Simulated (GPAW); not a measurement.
# TiAg: optical spectrum from first principles, part 2 of 2

Aim: the dielectric function of TiAg, and the optical constants that follow from it.

GPAW 26.7.0; DFT, PBE, plane-wave PAW (GPAW data sets), scalar-relativistic, RPA, optical limit.

So far. Step 2 (Ground state): There are states at the Fermi level within the smearing, so the occupations stay smeared and the carriers get a Drude term.

**4. Dielectric function, RPA**

Transitions between filled and empty bands, summed over the zone, give the optical response, so mesh, band count and broadening shape it.

The induced potential is part of this response.

This step: DFT, PBE, plane-wave PAW (GPAW data sets), scalar-relativistic, RPA, optical limit (GPAW 26.7.0).

Input file df.py:

```python
from gpaw.response.df import DielectricFunction

df = DielectricFunction('full.gpw', frequencies={'type': 'nonlinear', 'domega0': 0.03, 'omega2': 8},
                        ecut=50,
                        eta=0.2,
                        nbands=34,
                        rate=0.05,
                        txt='df.txt')
for direction in ['x', 'z']:
    df.get_dielectric_function(xc='RPA', direction=direction, filename=f'df_{direction}.csv')
```

Command:

```bash
$ OMP_NUM_THREADS=1 python df.py
```

Numbers of over 12 decimals in the logs are rounded to 6 here.

The log of the run:

```text
Using integrator: PointIntegrator
NonLinearFrequencyDescriptor(from 0.000 to 93.938 eV, 535 points)
Nonperiodic BCs:  [False False False]
Using integrator: PointIntegrator
NonLinearFrequencyDescriptor(from 0.000 to 93.938 eV, 535 points)
Nonperiodic BCs:  [False False False]
Using integrator: PointIntegrator

Calculating chi0 body with:
    Ground state adapter containing:
    Number of spins: 1
    Number of kpoints: 1960
    Number of irreducible kpoints: 216
    Number of completely occupied states: 13
    Number of partially occupied states: 16

    Linear response parametrization:
    q_c: [0.0, 0.0, 0.0]
    Number of frequency points: 535
    Planewave cutoff: 50.0
    Number of bands: 34
    Number of planewaves: 29
    Broadening (eta): 0.2

Integrating chi0 body.

Symmetries of q_c:
    Direct symmetries (Uq -> q): 16
    Indirect symmetries (TUq -> q): 0
In total 16 allowed symmetries.

216 groups of equivalent kpoints. 88.979592% reduction.

Integral kind: spectral function

Calculating chi0 optical extensions with:
    Ground state adapter containing:
    Number of spins: 1
    Number of kpoints: 1960
    Number of irreducible kpoints: 216
    Number of completely occupied states: 13
    Number of partially occupied states: 16

    Linear response parametrization:
    Number of frequency points: 535
    Planewave cutoff: 50.0
    Number of bands: 34
    Number of planewaves: 29
    Broadening (eta): 0.2
Integrating chi0 head and wings.

Symmetries of q_c:
    Direct symmetries (Uq -> q): 16
    Indirect symmetries (TUq -> q): 0
In total 16 allowed symmetries.

216 groups of equivalent kpoints. 88.979592% reduction.

Integral kind: spectral function wings

Calculating drude chi0 with:
    Number of frequency points:535
    Plasma frequency decay rate: 0.05 eV

    Ground state adapter containing:
    Number of spins: 1
    Number of kpoints: 1960
    Number of irreducible kpoints: 216
    Number of completely occupied states: 13
    Number of partially occupied states: 16

Symmetries of q_c:
    Direct symmetries (Uq -> q): 16
    Indirect symmetries (TUq -> q): 0
In total 16 allowed symmetries.

216 groups of equivalent kpoints. 88.979592% reduction.

Integral kind: intraband
Plasma frequency:
[[6.  +0.j 0.  +0.j 0.  +0.j]
 [0.  +0.j 6.  +0.j 0.  +0.j]
 [0.  +0.j 0.  +0.j 4.97+0.j]]
```

It took 18 s on 1 thread of Intel Xeon Platinum 8488C (Sapphire Rapids), shared host; peak memory 0.28 GiB.

Some rows of df_x.csv (energy; Re and Im without local fields; Re and Im with them):

```text
0.000000, 14486.330930, 0.000000, 14485.661536, 0.000000
0.555532, -94.215436, 55.630038, -94.891999, 55.505193
1.143969, -21.043110, 21.937257, -21.822896, 21.529532
1.768324, -6.086493, 16.979526, -6.344103, 15.986671
2.431988, -4.961540, 11.330076, -4.876577, 10.879830
3.138794, -2.364512, 8.548424, -2.230672, 8.247598
3.893091, 0.149329, 7.337312, 0.131434, 7.061345
4.699832, -1.555826, 8.899727, -1.205275, 8.400497
5.564682, -2.121591, 6.025154, -1.707061, 6.204210
6.494155, -2.473603, 4.887873, -2.320288, 4.920928
7.495775, -2.440606, 3.499769, -2.454119, 3.628254
8.578281, -1.966227, 1.670657, -2.007154, 1.740818
9.751884, -1.013495, 1.240137, -1.068876, 1.292818
11.028587, -0.304289, 0.942402, -0.356196, 0.963516
12.422601, -0.078315, 0.868589, -0.142556, 0.875122
13.950874, 0.234644, 0.922388, 0.169308, 0.926281
15.633783, 0.354973, 0.856790, 0.308689, 0.823448
17.496047, 0.452824, 0.812102, 0.404780, 0.767461
19.567954, 0.411216, 0.838591, 0.385145, 0.773935
```

Sum at mesh points, not converged in k. Table of Im ε by photon energy; read off at these points:

```
photon energy (eV)  E ∥ x  E ∥ z
              0.50   65.4   43.9
              1.00   26.4   14.5
              1.50   16.8   11.1
              2.00   14.9   12.9
              2.50   10.5   8.46
              3.00   8.61   6.96
              3.50   7.46   5.31
              4.00   7.31   6.76
              4.50   8.55   7.78
              4.56   8.60   7.91
              4.61   8.59   7.95
              5.00   7.60   6.63
              5.50   6.23   6.06
              6.00   6.10   6.93
              6.50   4.92   7.38
              7.00   4.18   5.99
              7.50   3.62   4.55
              8.00   2.82   3.23
              8.50   1.85   2.10
              9.00   1.54   2.02
              9.50   1.43   1.95
             10.00   1.20   1.69
             10.50   1.08   1.32
             11.00  0.964   1.13
             11.50   1.13   1.11
             12.00   1.06   1.17
             12.50  0.865  0.916
             13.00  0.830  0.810
             13.50  0.901  0.905
             14.00  0.920  0.938
             14.50  0.863  0.980
             15.00  0.794  0.945
             15.50  0.816  0.949
             16.00  0.790   1.09
             16.50  0.755  0.920
             17.00  0.774  0.889
             17.50  0.767  0.779
             18.00  0.733  0.706
             18.50  0.752  0.715
             19.00  0.710  0.722
             19.50  0.778  0.643
```

Values under 1 per cm are given as 1; sum at mesh points, not converged in k. Absorption coefficient against photon energy:

```
photon energy (eV)  E ∥ x (1/cm)  E ∥ z (1/cm)
              1.01         5.9e5         4.6e5
              1.99         6.6e5         5.1e5
              3.02         7.4e5         5.8e5
              3.98         7.5e5         6.1e5
              4.98         1.1e6         8.9e5
              6.02         1.3e6         1.1e6
              6.99         1.4e6         1.5e6
              8.03         1.4e6         1.5e6
              9.02         1.2e6         1.2e6
             10.03         1.1e6         1.2e6
             11.03         9.3e5         1.0e6
             12.02         9.9e5         1.1e6
             13.00         8.0e5         8.0e5
             14.04         8.8e5         8.3e5
             14.96         8.3e5         9.0e5
             16.03         8.4e5         1.0e6
             16.96         8.3e5         1.0e6
             18.05         8.4e5         8.7e5
             18.97         8.5e5         9.4e5
```

Sum at mesh points, not converged in k. The reflectivity at normal incidence by photon energy; read off at these points:

```
photon energy (eV)  E ∥ x (%)  E ∥ z (%)
               1.0       79.9       76.7
               2.0       57.9       46.7
               3.0       48.0       37.2
               4.0       35.7       29.9
               5.0       44.0       33.6
               6.0       44.5       34.5
               7.0       45.9       43.3
               8.0       49.6       51.0
               8.5       52.9       48.4
               9.0       45.6       39.7
              10.0       38.9       36.3
              11.0       28.0       30.2
              12.0       22.9       24.1
              13.0       14.9       15.5
              14.0       13.2       10.6
              15.0       11.0       10.7
              16.0       9.46       10.7
              17.0       7.87       11.6
              18.0       7.38       8.95
              19.0       6.89       9.35
```

Sum at mesh points, not converged in k. Table of Im ε, E ∥ x by photon energy; read off at these points:

```
photon energy (eV)  without local fields  with local fields
              0.50                  65.5               65.4
              1.00                  26.7               26.4
              1.50                  17.5               16.8
              2.00                  15.7               14.9
              2.50                  11.0               10.5
              3.00                  8.92               8.61
              3.50                  7.66               7.46
              4.00                  7.61               7.31
              4.50                  9.07               8.55
              4.56                  9.15               8.60
              5.00                  7.87               7.60
              5.50                  6.10               6.23
              6.00                  5.96               6.10
              6.50                  4.88               4.92
              7.00                  3.98               4.18
              7.50                  3.49               3.62
              8.00                  2.73               2.82
              8.50                  1.77               1.85
              9.00                  1.48               1.54
              9.50                  1.37               1.43
             10.00                  1.16               1.20
             10.50                  1.05               1.08
             11.00                 0.943              0.964
             11.50                  1.10               1.13
             12.00                  1.05               1.06
             12.50                 0.856              0.865
             13.00                 0.832              0.830
             13.50                 0.923              0.901
             14.00                 0.918              0.920
             14.50                 0.882              0.863
             15.00                 0.828              0.794
             15.50                 0.853              0.816
             16.00                 0.810              0.790
             16.50                 0.782              0.755
             17.00                 0.814              0.774
             17.50                 0.812              0.767
             18.00                 0.765              0.733
             18.50                 0.797              0.752
             19.00                 0.771              0.710
             19.50                 0.846              0.778
```

The loss function −Im 1/ε at q → 0 has structure finer than the step of the table below, so its rows give means over 1 eV, whole bins alone (the curve runs from 0.305 to 19.9 eV). Peaks (eV: height): E ∥ x 12.9: 1.21; E ∥ z 13.0: 1.23.

Sum at mesh points, not converged in k. The loss function −Im 1/ε at q → 0 by energy loss; means over each step:

```
energy loss (eV)   E ∥ x   E ∥ z
               1  0.0196  0.0378
               2  0.0595  0.0867
               3   0.105   0.146
               4   0.131   0.134
               5   0.127   0.144
               6   0.151   0.146
               7   0.178   0.147
               8   0.203   0.189
               9   0.335   0.349
              10   0.528   0.442
              11   0.838   0.711
              12   0.950   0.880
              13    1.15    1.13
              14    1.08   0.980
              15    1.13   0.946
              16    1.08   0.887
              17    1.03    1.08
              18    1.02    1.18
              19    1.01    1.18
```

At chosen wavelengths:

```
wavelength (nm)   n x    k x  R (%) x   1/α x   n z    k z  R (%) z  1/α z
            633  2.28  3.324     58.2   15 nm  2.55  2.524     46.2  20 nm
            532  1.94  3.081     57.2   14 nm  1.98  2.511     47.8  17 nm
            450  1.89  2.649     50.8   14 nm  1.94  2.070     40.0  17 nm
            405  1.77  2.376     46.8   14 nm  1.80  1.856     36.2  17 nm
            365  1.77  2.167     42.8   13 nm  1.82  1.516     29.0  19 nm
            308  1.99  1.856     35.7   13 nm  2.24  1.517     30.0  16 nm
            248  1.72  2.210     44.0  8.9 nm  1.90  1.745     33.7  11 nm
```

In reflection the computed colour is faintly yellow-green: x = 0.324, y = 0.346, luminous reflectivity 52 %.

**5. Outcome**

In words: At this level (PBE, RPA) TiAg is a metal. The mesh is too coarse to trust the carriers' weight, the reflectivity or the colour to better than tens of per cent. In reflection the computed colour is faintly yellow-green: x = 0.324, y = 0.346, luminous reflectivity 52 %. The carriers' damping of 0.05 eV is typed, not computed; it shapes the response at the lowest energies. In this version of GPAW the matrix elements of the optical limit are incomplete, which can lower ε − 1 by up to a tenth where first-row anions or d states rule, and shift it by more in d metals. GPAW's carrier term has the form −ωp²/(ω + i·rate)², which damps like twice the rate and fails at low energy, so the curves leave the lowest energies out. The sum runs over mesh points 0.15 Å⁻¹ apart with no interpolation, so peaks are partly noise of the mesh, and the Drude plasma energy, a sum over the Fermi surface, isn't converged.

[Machine, clock and banner lines and Python warnings are left out of the logs.]

[Logs are printed without paths, hosts, clocks, repeated set-up lines and the standing remarks that a program may print on its own settings, such as how far it seeks lower states.]

[Hosts, paths, dates, database ids (printed as entryN), source tags and the programs' standing remarks are cut or masked in the printed files.]
